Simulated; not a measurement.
# The hydrogen on a lattice site H_F in LiF (Fm-3m) at charge +1, part 2 of 2

How does the lattice of LiF (Fm-3m) respond to H_F at charge +1, and which states lie at the filling edge? The model is a cell of 54 host atoms with 1 F taken out and 1 H put in.

Plane-wave PAW DFT, PBEsol and HSE06; relaxation and single points of a defect supercell at fixed charge in a uniform background.

So far. Step 4 (Single point on the relaxed structure): Under HSE06 at the zone centre alone, the highest filled state is spin down, spread over 26 of 54 atoms, and the lowest empty one, 5.53 eV above it, is spin down, spread over 2 of 54 atoms.

### Step 4. Single point on the relaxed structure (continued)

Electrostatic potential energy in the ac plane at fractional y = 0.500, through the centre, with atoms of F and H within 0.45 Å of it. With pseudopotentials it is smooth inside the atoms' cores, unlike the true potential.

Ten even steps from '_' (-39 eV) to '@' (7 eV), each cell a mean:
```
@@@@@@@@@@@@@@@@@@@@@@@@@@@@@@@@@@@@@@@@@@@@@@@@
@@@@%%##@@@@@@@@@@@@%%##@@@@@@@@@@@@%%**%%@@@@@@
@@@@++::--##@@@@@@@@==::--%%@@@@@@@@==..--##@@@@
@@@@++____::%%@@@@@@==____--@@@@@@@@++____--%%@@
@@@@%%--__..**@@@@@@%%::__..##@@@@@@%%::__..##@@
@@@@@@%%==--##@@@@@@@@%%==--##@@@@@@@@%%++==%%@@
@@@@@@@@@@@@@@@@@@@@@@@@@@@@@@@@@@@@@@@@@@@@@@@@
@@@@@@@@@@@@@@@@@@@@@@@@@@@@@@@@@@@@@@@@@@@@@@@@
@@@@@@@@@@@@@@@@@@@@@@@@@@@@@@@@@@@@@@@@@@@@@@@@
@@@@%%##%%@@@@@@@@@@@@@@@@@@@@@@@@@@####@@@@@@@@
@@@@++..::##@@@@@@@@%%++**@@@@@@@@@@--..--%%@@@@
@@@@**____::%%@@@@@@%%--..**@@@@@@@@==____==@@@@
@@@@%%==__..**@@@@@@@@**--**@@@@@@@@%%::__::%%@@
@@@@@@@@++==##@@@@@@@@@@%%%%@@@@@@@@@@%%====%%@@
@@@@@@@@@@@@@@@@@@@@@@@@@@@@@@@@@@@@@@@@@@@@@@@@
@@@@@@@@@@@@@@@@@@@@@@@@@@@@@@@@@@@@@@@@@@@@@@@@
@@@@@@@@@@@@@@@@@@@@@@@@@@@@@@@@@@@@@@@@@@@@@@@@
@@@@%%##%%@@@@@@@@@@##**%%@@@@@@@@@@##**%%@@@@@@
@@@@==..::%%@@@@@@@@==..::##@@@@@@@@--__::##@@@@
@@@@++____--%%@@@@@@++____::%%@@@@@@==____--@@@@
@@@@%%--__..##@@@@@@%%==__..##@@@@@@%%--__::##@@
@@@@@@%%++==%%@@@@@@@@%%**++%%@@@@@@@@%%++++%%@@
@@@@@@@@@@@@@@@@@@@@@@@@@@@@@@@@@@@@@@@@@@@@@@@@
@@@@@@@@@@@@@@@@@@@@@@@@@@@@@@@@@@@@@@@@@@@@@@@@
```
Columns run along a (8.5 Å; values clipped at the 3rd and 97th percentile), rows up along c (8.5 Å). Atoms in or near the plane, at fractional coordinates: F at (0.17, 0.17), F at (0.17, 0.50), F at (0.17, 0.83), F at (0.50, 0.17), H at (0.50, 0.50), F at (0.50, 0.83), F at (0.83, 0.17), F at (0.83, 0.50), F at (0.83, 0.83).

### Step 5. Single point

The energy is taken again at one point at (¼, ¼, ¼), on the same structure.

The sampling is now one point at (¼, ¼, ¼).

qp1_M1.hybq/input.yaml

```yaml
crystal:
  checkpoint: "../qp1_M1.hrelax.run"
  host: checkpoint
total_charge: 1
basis:
  ecutwfc: 420
  xc_grid: 2
hamiltonian:
  xc: hse06
  pseudopotentials: { kind: paw, paw: { folder: soft_1 } }
kpoints:
  mp_grid: { grid: [1, 1, 1], shift: [0.25, 0.25, 0.25] }
magnetization:
  spin_polarized: true
  initial_magnetization: 1
  spin_locking: { lock_magnetization: hard }
scf:
  occupations: { method: fixed }
  max_iter: 80
output:
  forces: true
  charged_corrections:
    epsilon: 2.09
    static_epsilon: 9.46
    defect_position: [0.5, 0.5, 0.5]
  eigenvalues: true
checkpoint:
  read: "../qp1_M1.hrelax.run"
  write: "../qp1_M1.hybq.run"
  compress: false
  write_wavefunctions: false
  write_every: 100000
```

Launch:

```sh
$ dft run input.yaml --threads 4 --pin off --max-ram 14131MiB --backend cpu --events-out ev --progress --plain --runs-dir out
```

Run time: 2.6 min. Hardware: 4 threads of Arm Neoverse V1, shared host; peak memory 1.9 GiB; 9.9 min of CPU time.

Under HSE06 at one point at (¼, ¼, ¼) the largest force component on this structure is 0.01 eV/Å. Filled and empty levels lie 5.54 eV apart.

The largest moments in the atoms' spheres: H28 0.72, F46 0.01, F26 0.01, F10 0.01, F22 0.01, F30 0.01 μB.

From the caveats of place-levels on the HSE06 run of this state at one point at (¼, ¼, ¼), each cut to its opening words:

- charge +1 (1 μB): how wide its charge is, is not read beside other atoms or cores, and a band state would take no correction
- charge +1 (1 μB): its alignment with the host at atomic sites is doubtful: the cell is too small to show whether the defect's potential has decayed: take a larger one
- charge +1 (1 μB): flagged: stability check not made

### Step 6. Summary of results

```
charge                                                                 : +1
total moment                                                           : 1.00 μB, locked in the input
energy gained in the first finished relaxation of this state as set up : 1.28 eV, from the randomly displaced start
largest displacement from the ideal sites (HSE06)                      : 0.21 Å, counted against the far atoms
neighbours of H28 (HSE06)                                              : Li 2.22, Li 2.22, Li 2.22, Li 2.22, Li 2.22, Li 2.22 Å
correction by place-levels, image charge and alignment (HSE06)         : 0.17 eV
move of H28 off its site                                               : 0.00 Å
highest filled state at the first k-point                              : spin down, spread over 26 of 54 atoms
lowest empty state at the first k-point                                : 5.53 eV above it, spin down, spread over 2 of 54 atoms
largest moment in an atom's sphere                                     : 0.72 μB on H28, 0.0 Å from the centre
largest contact hyperfine coupling                                     : 1455 MHz (1H, H28)
largest moment in an atom's sphere                                     : 0.72 μB on H28, 0.0 Å from the centre
```

In words: At charge +1 the cell relaxes by 1.28 eV from its start (a figure that depends in part on that start) in its first finished relaxation; after the last one (HSE06) atoms stand up to 0.21 Å from the ideal sites; at the first k-point the highest filled state is spread over 26 of 54 atoms and the lowest empty one lies 5.53 eV above it. place-levels (HSE06) holds charge +1 at 1 μB, and puts (+1/0) at 3.33 eV above the valence top, with a gap of 11.55 eV. The energy fell by 1.283 eV from the randomly displaced start; against the sites as typed, Li33 ends farthest off, by 0.20 Å, once the mean shift is taken out. Under HSE06, first to last step the energy falls by 0.004 eV; the largest move, 0.013 Å, is that of Li51. What this leaves open: one k-point off the zone centre stands for the whole zone; the images are only 8.5 Å apart.

[Logs are printed without paths, hosts, clocks, repeated set-up lines and the standing remarks that a program may print on its own settings, such as how far it seeks lower states.]

[Hosts, paths, dates, database ids (printed as entryN), source tags and the programs' standing remarks are cut or masked in the printed files.]

[A defect's name tells the site on which it was built; relaxed atoms can leave that site.]

[For some hosts the program warned that the k-mesh of the response run may be too coarse for force constants and the static dielectric constant; such warnings are not shown here.]
